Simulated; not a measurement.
**Sc2Si2O7 (C2/m): V_O (site 1), q = +1**

How does the lattice of Sc2Si2O7 (C2/m) respond to V_O (site 1) at charge +1, and which states lie at the filling edge? The model is a cell of 88 host atoms with 1 O taken out.

Main program and level: unnamed code; plane-wave PAW DFT, PBEsol; relaxation and single points of a defect supercell at fixed charge in a uniform background.

### Step 1. The structure

The cell holds 87 atoms: 16 Sc, 16 Si and 55 O. Cell: a = 10.679 Å, b = 10.679 Å, c = 9.390 Å, α = 97.6°, β = 97.6°, γ = 105.3°. It derives from Sc2Si2O7 (space group C2/m). Nearest the centre at fractional (0.539, 0.698, 0.606): Si80 at 1.64 Å, Sc35 at 2.07 Å, Sc78 at 2.17 Å, O27 at 2.56 Å, O85 at 2.63 Å, O86 at 2.69 Å, O83 at 2.70 Å, O87 at 2.74 Å. The cell carries charge +1.

As a file:

```xyz
87
Lattice="6.4794 -8.4892 -0.0015 6.4794 8.4892 -0.0015 -2.0569 0.0000 9.1623" Properties=species:S:1:pos:R:3 pbc="T T T"
Sc    3.2397    1.6168   -0.0007
Sc    3.2397   -1.6168   -0.0007
Si    1.0461    0.0000    1.8655
Si    4.4048    0.0000    2.7142
O     4.1369   -1.3483    3.6095
O     1.3140   -1.3483    0.9702
O     1.3140    1.3483    0.9702
O     4.1369    1.3483    3.6095
O    -0.5142    0.0000    2.2906
O     3.6212    0.0000    1.2753
O     1.8298    0.0000    3.3044
Sc    2.2112    1.6168    4.5804
Sc    2.2112   -1.6168    4.5804
Si    0.0176    0.0000    6.4466
Si    3.3764    0.0000    7.2953
O     3.1085   -1.3483    8.1906
O     0.2855   -1.3483    5.5514
O     0.2855    1.3483    5.5514
O     3.1085    1.3483    8.1906
O    -1.5427    0.0000    6.8717
O     2.5927    0.0000    5.8564
O     0.8013    0.0000    7.8855
Sc    6.4794    5.8614   -0.0015
Sc    6.4794    2.6279   -0.0015
Si    4.2858    4.2446    1.8647
Si    7.6445    4.2446    2.7135
O     7.3766    2.8964    3.6087
O     4.5537    2.8964    0.9695
O     4.5537    5.5929    0.9695
O     7.3766    5.5929    3.6087
O     2.7255    4.2446    2.2898
O     6.8609    4.2446    1.2745
O     5.0695    4.2446    3.3036
Sc    5.4509    5.8614    4.5797
Sc    5.4509    2.6279    4.5797
Si    3.2573    4.2446    6.4459
Si    6.6161    4.2446    7.2946
O     6.3482    2.8964    8.1899
O     3.5252    2.8964    5.5506
O     3.5252    5.5929    5.5506
O     6.3482    5.5929    8.1899
O     1.6970    4.2446    6.8710
O     5.8324    4.2446    5.8557
O     4.0410    4.2446    7.8848
Sc    6.4794   -2.6279   -0.0015
Sc    6.4794   -5.8614   -0.0015
Si    4.2858   -4.2446    1.8647
Si    7.6445   -4.2446    2.7135
O     7.3766   -5.5929    3.6087
O     4.5537   -5.5929    0.9695
O     4.5537   -2.8964    0.9695
O     7.3766   -2.8964    3.6087
O     2.7255   -4.2446    2.2898
O     6.8609   -4.2446    1.2745
O     5.0695   -4.2446    3.3036
Sc    5.4509   -2.6279    4.5797
Sc    5.4509   -5.8614    4.5797
Si    3.2573   -4.2446    6.4459
Si    6.6161   -4.2446    7.2946
O     6.3482   -5.5929    8.1899
O     3.5252   -5.5929    5.5506
O     3.5252   -2.8964    5.5506
O     6.3482   -2.8964    8.1899
O     1.6970   -4.2446    6.8710
O     5.8324   -4.2446    5.8557
O     4.0410   -4.2446    7.8848
Sc    9.7191    1.6168   -0.0022
Sc    9.7191   -1.6168   -0.0022
Si    7.5255    0.0000    1.8640
Si   10.8842    0.0000    2.7127
O    10.6164   -1.3483    3.6080
O     7.7934   -1.3483    0.9687
O     7.7934    1.3483    0.9687
O    10.6164    1.3483    3.6080
O     5.9652    0.0000    2.2891
O    10.1006    0.0000    1.2738
O     8.3092    0.0000    3.3029
Sc    8.6906    1.6168    4.5789
Sc    8.6906   -1.6168    4.5789
Si    6.4970    0.0000    6.4451
Si    9.8558    0.0000    7.2939
O     9.5879   -1.3483    8.1891
O     6.7649   -1.3483    5.5499
O     9.5879    1.3483    8.1891
O     4.9367    0.0000    6.8702
O     9.0721    0.0000    5.8550
O     7.2807    0.0000    7.8841
```

The host's dielectric constants go in as inputs: principal values (3.42, 3.63, 3.74) for the electrons alone, principal values (9.15, 10.01, 12.25) with the ions, computed on the host (DFPT, PBEsol).

The cell's shortest repeat is 9.4 Å.

Spin is on, and the cell's moment is fixed at 1 μB.

### Step 2. Relaxation, PBEsol

Each atom starts 0.03 Å or so off its site in a random direction. Forces are taken at the zone centre alone. The cell holds 1 electron fewer than the neutral one, with a uniform background that keeps it neutral on the whole. The electron count is odd, so at least one spin is unpaired; this run locks the moment at 1 μB.

qp1_M1.relax/input.yaml

```yaml
crystal:
  lattice:
    - [3.23970323, -4.24461095, -0.00073811]
    - [3.23970323, 4.24461095, -0.00073811]
    - [-1.02847496, 0.0, 4.58114321]
  atoms:
    - { symbol: Sc, position: [0.30955155, 0.69044845, 0.0] }
    - { symbol: Sc, position: [0.69044845, 0.30955155, 0.0] }
    - { symbol: Si, position: [0.22609823, 0.22609823, 0.40727972] }
    - { symbol: Si, position: [0.77390177, 0.77390177, 0.59272028] }
    - { symbol: O, position: [0.92239683, 0.60475754, 0.78813992] }
    - { symbol: O, position: [0.39524246, 0.07760317, 0.21186008] }
    - { symbol: O, position: [0.07760317, 0.39524246, 0.21186008] }
    - { symbol: O, position: [0.60475754, 0.92239683, 0.78813992] }
    - { symbol: O, position: [0.0, 0.0, 0.5] }
    - { symbol: O, position: [0.60309076, 0.60309076, 0.27857104] }
    - { symbol: O, position: [0.39690924, 0.39690924, 0.72142896] }
  supercell: [2, 2, 2]
  defects: [{ vacancy: 83 }]
total_charge: 1
basis:
  ecutwfc: 420
  xc_grid: 2
hamiltonian:
  xc: pbesol
kpoints:
  mp_grid: { grid: [1, 1, 1] }
magnetization:
  spin_polarized: true
  initial_magnetization: 1
  spin_locking: { lock_magnetization: hard }
scf:
  occupations: { method: fixed }
  max_iter: 100
output:
  forces: true
  charged_corrections:
    epsilon: [[3.73, 0.0, 0.05], [0.0, 3.63, 0.0], [0.05, 0.0, 3.43]]
    static_epsilon: [[12.14, 0.0, -0.56], [0.0, 10.01, 0.0], [-0.56, 0.0, 9.26]]
relax:
  f_tol: 0.02
  max_steps: 80
  random_displacement: { amplitude: 0.03, seed: 1105 }
checkpoint:
  write: "../qp1_M1.relax.run"
  compress: false
  write_wavefunctions: true
  write_every: 100000
```

On the command line:

```bash
dft run input.yaml --threads 4 --pin off --max-ram 6594MiB --backend cpu --events-out ev --progress --plain --runs-dir out
```

Numbers of over 12 decimals in the logs are rounded to 6 here.

The program printed:

```text
[... repeated set-up lines and file paths are left out, and long positions are rounded to six places ...]
Engine: dft, aarch64-unknown-linux-gnu
Pseudopotentials: kind: paw
Pseudopotential: Sc, paw, valence charge 11, recommended cutoff 420 eV (normal), Sc.paw
Pseudopotential: Si, paw, valence charge 4, recommended cutoff 420 eV (normal), Si.paw
Pseudopotential: O, paw, valence charge 6, recommended cutoff 420 eV (normal), O.paw
Functional definition: PBEsol
  exchange = pbesol_x
  correlation = pbesol_c
Crystal: 87 atoms, lattice volume = 1007.894 Å³
Basis set: ecut = 420 eV, 19713 PW (Γ), exchange–correlation on 144×144×128 points (8 copies of the dense FFT grid, shifted against one another)
Bands: 372, of which v1, the nominal top of the filled ones, is band 285 counted from 1 (284 counted from 0)
Symmetry: 1 space group operations
k-points: 1
Non-local potential: Sc, projectors of the file, l = 0: 3, l = 1: 2, l = 2: 3, l = 3: 1
Non-local potential: Si, projectors of the file, l = 0: 2, l = 1: 2, l = 2: 2
Non-local potential: O, projectors of the file, l = 0: 2, l = 1: 2, l = 2: 1
PAW form: soft (Blöchl's): semilocal exchange-correlation on the pseudo side does not see the compensation charge
PAW frozen core: Sc, regenerated for the run's functional, and the local potential with it (the file was generated under x = pbe(κ = 0.804, μ = 0.219515), c = pbe(β = 0.066725))
PAW frozen core: Si, regenerated for the run's functional, and the local potential with it (the file was generated under x = pbe(κ = 0.804, μ = 0.219515), c = pbe(β = 0.066725))
PAW frozen core: O, regenerated for the run's functional, and the local potential with it (the file was generated under x = pbe(κ = 0.804, μ = 0.219515), c = pbe(β = 0.066725))
PAW one-centre angular grid: Sc, 590 points (default); XC on 64 Gauss nodes
PAW one-centre angular grid: Si, 110 points (default); XC on 64 Gauss nodes
PAW one-centre angular grid: O, 110 points (default); XC on 64 Gauss nodes
Initial density: superposition of atomic densities (chi_scale 0.1, normalization cell, long waves kept (reshape's long-wave potential 0.22 eV rms))
Starting moments: Σ|m| = 1 μB on 87 of 87 sites
Initial wavefunctions: pseudopotential atomic-orbital guess
Functional: x = pbesol(κ = 0.804, μ = 0.123457), c = pbesol(β = 0.046)
SCF iter   1: F=—  HF=-74748.971060 eV  |F-HF|=—  |Δ(HF+E_count)|=         —  Δρ=4.26e-2 (↑4.20e-2 ↓4.26e-2)  dr2=1.04e2  dr2_m=8.67e-2  M=1.000 μB ∫|m|=1.050 μB  β_m=0.30  ethr=3.10e-3  ⟨swp⟩=4.0  Hψ=2242  notcnv=0  defer=166
preconditioner: auto → Resta (q_TF=auto, 2.480 Å⁻¹)  ε∞=5.8  [insulator: Δε(μ)=1.164 eV  Ē_g=11.225 eV  n_scr=258 (ndim 8)  ℏωp=24.6 eV  f_vac=0.000  ε∞_Penn≈5.8]
spin=Collinear: Resta preconditioning applied to the charge; magnetization (m = ρ↑ − ρ↓) channel mixes plain (no charge-response kernel on spin).
SCF iter   2: F=—  HF=-74730.206297 eV  |F-HF|=—  |Δ(HF+E_count)|=    1.88e1  Δρ=2.74e-2 (↑2.68e-2 ↓2.74e-2)  dr2=4.58e1  dr2_m=5.57e-2  M=1.000 μB ∫|m|=1.043 μB  β_m=0.55  ethr=3.10e-3  ⟨swp⟩=3.0  Hψ=1105  notcnv=0  defer=169
SCF iter   3: F=—  HF=-74717.929309 eV  |F-HF|=—  |Δ(HF+E_count)|=    1.23e1  Δρ=7.77e-3 (↑7.75e-3 ↓7.77e-3)  dr2=2.94e0  dr2_m=5.17e-3  M=1.000 μB ∫|m|=1.056 μB  β_m=0.64  ethr=3.10e-3  ⟨swp⟩=4.0  Hψ=1506  notcnv=0  defer=168
SCF iter   4: F=—  HF=-74717.638832 eV  |F-HF|=—  |Δ(HF+E_count)|=   2.90e-1  Δρ=3.08e-3 (↑3.08e-3 ↓3.04e-3)  dr2=3.99e-1  dr2_m=3.90e-4  M=1.000 μB ∫|m|=1.041 μB  β_m=0.73  ethr=5.17e-4  ⟨swp⟩=3.0  Hψ=1101  notcnv=0  defer=170
SCF iter   5: F=—  HF=-74717.661284 eV  |F-HF|=—  |Δ(HF+E_count)|=   2.25e-2  Δρ=1.13e-3 (↑1.13e-3 ↓1.13e-3)  dr2=7.34e-2  dr2_m=4.87e-5  M=1.000 μB ∫|m|=1.041 μB  β_m=0.81  ethr=7.02e-5  ⟨swp⟩=2.0  Hψ=908  notcnv=0  defer=171
SCF iter   6: F=—  HF=-74717.678940 eV  |F-HF|=—  |Δ(HF+E_count)|=   1.77e-2  Δρ=7.41e-4 (↑7.36e-4 ↓7.41e-4)  dr2=1.88e-2  dr2_m=1.73e-5  M=1.000 μB ∫|m|=1.039 μB  β_m=0.75  ethr=1.29e-5  ⟨swp⟩=3.0  Hψ=1015  notcnv=0  defer=171
SCF iter   7: F=—  HF=-74717.680272 eV  |F-HF|=—  |Δ(HF+E_count)|=   1.33e-3  Δρ=1.98e-4 (↑1.98e-4 ↓1.89e-4)  dr2=1.33e-3  dr2_m=1.23e-5  M=1.000 μB ∫|m|=1.039 μB  β_m=0.80  ethr=3.30e-6  ⟨swp⟩=2.0  Hψ=1023  notcnv=0  defer=171
SCF iter   8: F=—  HF=-74717.682861 eV  |F-HF|=—  |Δ(HF+E_count)|=   2.59e-3  Δρ=7.58e-5 (↑7.55e-5 ↓7.58e-5)  dr2=2.05e-4  dr2_m=3.92e-7  M=1.000 μB ∫|m|=1.039 μB  β_m=0.79  ethr=2.33e-7  ⟨swp⟩=2.0  Hψ=1317  notcnv=0  defer=171
SCF iter   9: F=—  HF=-74717.682956 eV  |F-HF|=—  |Δ(HF+E_count)|=   9.48e-5  Δρ=3.08e-5 (↑3.04e-5 ↓3.08e-5)  dr2=3.14e-5  dr2_m=6.47e-8  M=1.000 μB ∫|m|=1.039 μB  β_m=0.78  ethr=3.60e-8  ⟨swp⟩=2.0  Hψ=1152  notcnv=0  defer=171
SCF iter  10: F=-74717.682967 eV  HF=-74717.682967 eV  |F-HF|=6.92e-7  |Δ(HF+E_count)|=   1.14e-5  Δρ=1.39e-5 (↑1.37e-5 ↓1.39e-5)  dr2=6.55e-6  dr2_m=1.52e-8  M=1.000 μB ∫|m|=1.039 μB  ethr=1.76e-9  ⟨swp⟩=4.0  Hψ=2091  notcnv=0
SCF 1 converged in 10 iterations: F = -74717.682967 eV  dr2 = 6.55e-6
  greatest PAW one-centre occupation: 0.998 electrons in one spin orbital (limit 2), on the Sc atom at site 1 (counted from 0), in its partial waves of l = 0
relax step   1: F+E_penalty+E_count = -74717.68296664 eV  Δ(F+E_penalty+E_count) = +0.000e0 eV  max|allowed force component| = 2.383e0 eV/Å  Δτ_max = 0.0000 Å  (10 SCF iters, dr2 threshold 1.00e-5 eV, accepted)
[... the SCF cycles and remarks between the steps are left out from here to the last step ...]
relax step   2: F+E_penalty+E_count = -74718.80391501 eV  Δ(F+E_penalty+E_count) = -1.121e0 eV  max|allowed force component| = 1.297e0 eV/Å  Δτ_max = 0.1601 Å  (6 SCF iters, dr2 threshold 1.00e-4 eV, accepted)
relax step   3: F+E_penalty+E_count = -74719.16939671 eV  Δ(F+E_penalty+E_count) = -3.655e-1 eV  max|allowed force component| = 2.350e-1 eV/Å  Δτ_max = 0.2000 Å  (6 SCF iters, dr2 threshold 1.00e-4 eV, accepted)
relax step   4: F+E_penalty+E_count = -74719.20439042 eV  Δ(F+E_penalty+E_count) = -3.499e-2 eV  max|allowed force component| = 1.851e-1 eV/Å  Δτ_max = 0.0681 Å  (7 SCF iters, dr2 threshold 3.45e-6 eV, accepted)
relax step   5: F+E_penalty+E_count = -74719.21217633 eV  Δ(F+E_penalty+E_count) = -7.786e-3 eV  max|allowed force component| = 4.142e-2 eV/Å  Δτ_max = 0.0167 Å  (6 SCF iters, dr2 threshold 2.14e-6 eV, accepted)
SCF iter   1: F=—  HF=-74719.210916 eV  |F-HF|=—  |Δ(HF+E_count)|=         —  Δρ=1.51e-4 (↑1.44e-4 ↓1.51e-4)  dr2=6.40e-4  dr2_m=1.09e-5  M=1.000 μB ∫|m|=1.033 μB  β_m=0.30  ethr=1.12e-6  ⟨swp⟩=5.0  Hψ=1353  notcnv=0  defer=171
SCF iter   2: F=—  HF=-74719.210843 eV  |F-HF|=—  |Δ(HF+E_count)|=   7.30e-5  Δρ=1.07e-4 (↑1.02e-4 ↓1.07e-4)  dr2=3.29e-4  dr2_m=5.86e-6  M=1.000 μB ∫|m|=1.033 μB  β_m=0.65  ethr=1.13e-7  ⟨swp⟩=1.5  Hψ=761  notcnv=0  defer=167
SCF iter   3: F=—  HF=-74719.210783 eV  |F-HF|=—  |Δ(HF+E_count)|=   5.93e-5  Δρ=2.58e-5 (↑2.51e-5 ↓2.58e-5)  dr2=2.25e-5  dr2_m=1.01e-7  M=1.000 μB ∫|m|=1.033 μB  β_m=0.61  ethr=5.79e-8  ⟨swp⟩=2.0  Hψ=1115  notcnv=0  defer=167
SCF iter   4: F=—  HF=-74719.212664 eV  |F-HF|=—  |Δ(HF+E_count)|=   1.88e-3  Δρ=8.67e-6 (↑8.55e-6 ↓8.67e-6)  dr2=2.35e-6  dr2_m=1.22e-8  M=1.000 μB ∫|m|=1.033 μB  β_m=0.75  ethr=3.95e-9  ⟨swp⟩=2.0  Hψ=1000  notcnv=0  defer=167
SCF iter   5: F=—  HF=-74719.212664 eV  |F-HF|=—  |Δ(HF+E_count)|=   2.80e-7  Δρ=2.94e-6 (↑2.91e-6 ↓2.94e-6)  dr2=3.79e-7  dr2_m=7.76e-10  M=1.000 μB ∫|m|=1.033 μB  β_m=0.76  ethr=4.13e-10  ⟨swp⟩=2.0  Hψ=1015  notcnv=0  defer=167
SCF iter   6: F=-74719.212664 eV  HF=-74719.212664 eV  |F-HF|=1.98e-9  |Δ(HF+E_count)|=   5.26e-8  Δρ=1.35e-6 (↑1.30e-6 ↓1.35e-6)  dr2=6.04e-8  dr2_m=2.34e-10  M=1.000 μB ∫|m|=1.033 μB  ethr=1.76e-11  ⟨swp⟩=4.0  Hψ=1812  notcnv=0
SCF 6 converged in 6 iterations: F = -74719.212664 eV  dr2 = 6.04e-8
relax step   6: F+E_penalty+E_count = -74719.21266392 eV  Δ(F+E_penalty+E_count) = -4.876e-4 eV  max|allowed force component| = 1.334e-2 eV/Å  Δτ_max = 0.0088 Å  (6 SCF iters, accepted)
NSCF: frozen V_eff on 1 k-points
the band table was solved once a step of the walk had ended and its energy, with any forces and stress, was formed, with the checks that follow a solve (3167 applications of the Hamiltonian). They found nothing against the state; [...]
SCF converged after 6 iterations
Stability checked in part: among states of this total moment the steps that led to this state did not find it unstable. No probe was made; neither looks for a lower state of another moment (fixed_total_moment; see scf.lower_state_search)
Magnetization: 1.0000 μB (285.0000 up, 284.0000 down)
Absolute magnetization: 1.0368 μB (∫|ρ↑−ρ↓|, with the PAW one-centre terms)
Spin contamination: 0.0019 ħ² per cell (⟨S²⟩ above its minimum at these occupations)
Per-site moments (μB) at R_I (Å): [(1.969594490303912e-5, 0.854803), (0.000409714, 0.850309), (1.2156298834242344e-5, 0.667624), [... 84 left out ...]
Free energy (F): -74719.212664 eV
Harris-Foulkes:  -74719.212664 eV  (|F-HF|=1.98e-9)
Internal energy: -74719.212664 eV  (E = F + TS)
E sigma→0 (E₀):  -74719.212664 eV
Fermi energy:    7.629929 (↑ 7.629929, ↓ 6.065165) eV
--- Per-component energies (eV) ---
  E_band       = -3312.478237
  E_kinetic    = 14647.658569
  E_local      = -36231.018498  (includes V_loc(G=0)·N_el)
  E_nonlocal   = 4304.307291
  E_hartree    = 12920.178344
  E_xc         = -6590.264491
  E_vxc        = -8021.690414  (∫ρ·V_xc dr)
  E_paw        = -31279.724708  (= ΣΔE_a)
  E_vpaw       = -3852.235299  (= ΣTr[D̂ρ^β])
  E_aug_tail   = 0.138914  (compensation charges beyond the density's cutoff)
  E_ewald      = -32494.998290
  E_core_change = 4.510206  (= ΣΔE_core)
  E_smearing   = -0.000000  (= −TS)
  E_closure    = 0.000000  (closes the sum)
  E_deformation_potential = 15.982812  (in the stress; not in F)
  Σ components = -74719.212664   (vs F -74719.212664, Δ=0.00e0)
--- Forces (eV/Å), atoms counted from 1 ---
  atom   1  Sc    -0.00056702     0.00013638     0.00309610
  atom   2  Sc     0.00087038    -0.00059113    -0.00098507
  [... 24 atoms left out ...]
  atom  27  O      0.00242133     0.00056844     0.00170844
  [... 7 atoms left out ...]
  atom  35  Sc     0.00391410    -0.00179667    -0.00416275
  [... 7 atoms left out ...]
  atom  43  O      0.00045061    -0.00244947     0.00104082
  [... 33 atoms left out ...]
  atom  77  O     -0.00179278    -0.00188361    -0.00249079
  atom  78  Sc    -0.00164532    -0.00848571    -0.00041851
  [... 1 atom left out ...]
  atom  80  Si    -0.00103183    -0.01333785     0.00359944
  [... 2 atoms left out ...]
  atom  83  O      0.00348624     0.00219409    -0.00598795
  [... 1 atom left out ...]
  atom  85  O      0.00041663     0.00528365    -0.00199269
  atom  86  O      0.00072881     0.00264875    -0.00086902
  atom  87  O      0.00397608     0.00418484     0.00334166
  max |Σ_I F_I| component: 6.70e-5 eV/Å
--- Charged-cell corrections in eV (Makov–Payne, q = +1.000 e, ε = [[12.140, 0.000, -0.560], [0.000, 10.010, 0.000], [-0.560, 0.000, 9.260]]) ---
  F (periodic)     = -74719.212664  (uncorrected; the corrections below are reported, never added to it)
  E_corr1          = +0.197349  (monopole, q²α_M/2ε̄L, of the cell on which ε is isotropic)
  F Makov-Payne    = -74719.015315  (F + E_corr1; no measured alignment; for a localised charge, not one spread in a band: unchecked)
  no potential alignment in this run, which stands beside a crystal: run the host's input off dft write-host-input, and read the two finished runs by dft place-levels (neither reads a slab, a wire or a sheet, whose cell leaves a vacuum)
--- Band table (eV) ---
  k-point 0 ↑: bands = ["-41.3234", "-41.2455", "-41.1269", "-41.0843", [... 364 left out ...] "14.1683", "14.4095", "14.4806", "14.5527"]
  k-point 0 ↓: bands = ["-41.2925", "-41.2333", "-41.1251", "-41.0836", [... 364 left out ...] "14.2084", "14.4805", "14.5445", "14.6429"]
--- Relaxed structure (6 steps of the walk, 6 accepted, 0 SCFs on fresh bases) ---
  F+E_penalty+E_count = -74719.21266392 eV   max|allowed force component| = 1.334e-2 eV/Å
  atoms:
    - { symbol: Sc, position: [0.153323, 0.344263, -0.000870] }
    - { symbol: Sc, position: [0.344846, 0.154587, -0.002009] }
    [... 24 atoms left out ...]
    - { symbol: O, position: [0.462931, 0.795165, 0.406790] }
    [... 7 atoms left out ...]
    - { symbol: Sc, position: [0.330910, 0.648561, 0.495592] }
    [... 7 atoms left out ...]
    - { symbol: O, position: [0.301624, 0.798563, 0.639187] }
    [... 33 atoms left out ...]
    - { symbol: O, position: [0.697218, 0.699723, 0.361908] }
    - { symbol: Sc, position: [0.665296, 0.859001, 0.487723] }
    [... 1 atom left out ...]
    - { symbol: Si, position: [0.615774, 0.614600, 0.706861] }
    [... 2 atoms left out ...]
    - { symbol: O, position: [0.694272, 0.538542, 0.604686] }
    [... 1 atom left out ...]
    - { symbol: O, position: [0.489454, 0.509735, 0.742997] }
    - { symbol: O, position: [0.788075, 0.799727, 0.640390] }
    - { symbol: O, position: [0.698249, 0.697393, 0.864473] }
```

The job ended after 93 s (4 threads of Arm Neoverse V2, shared host; peak memory 2.3 GiB).

Step by step:

```
step  energy less that of the first step (eV)  largest force component (eV/Å)
   1                                   0.0000                          2.3834
   2                                  -1.1209                          1.2967
   3                                  -1.4864                          0.2350
   4                                  -1.5214                          0.1851
   5                                  -1.5292                          0.0414
   6                                  -1.5297                          0.0133
```

The atoms that moved most (Å, from the sites as typed, ahead of the random displacement, the mean shift of all atoms taken out):

```
atom      dx      dy      dz  length
 O53   0.003  -0.209   0.126   0.244
Sc78   0.184   0.028  -0.115   0.219
 O85   0.011   0.172  -0.067   0.185
 O27  -0.060  -0.076   0.114   0.149
Sc35  -0.122   0.069  -0.043   0.147
 O86  -0.100   0.099   0.007   0.141
 O20  -0.047   0.024  -0.104   0.117
  O9   0.024  -0.102  -0.035   0.110
```

The largest force component ends at 0.0133 eV/Å, within the tolerance of 0.02 eV/Å. The energy fell by 1.53 eV, counted from the randomly displaced start.

The atoms nearest to the centre after the run:

```
atom  distance (Å)
Si80         1.662
Sc35         2.215
Sc78         2.389
 O27         2.408
 O85         2.504
 O86         2.555
 O83         2.670
 O87         2.774
```

(Continued in part 2 of 2.)

[Logs are printed without paths, hosts, clocks, repeated set-up lines and the standing remarks that a program may print on its own settings, such as how far it seeks lower states.]

[Hosts, paths, dates, database ids (printed as entryN), source tags and the programs' standing remarks are cut or masked in the printed files.]

[A defect's name tells the site on which it was built; relaxed atoms can leave that site.]

[For some hosts the program warned that the k-mesh of the response run may be too coarse for force constants and the static dielectric constant; such warnings are not shown here.]
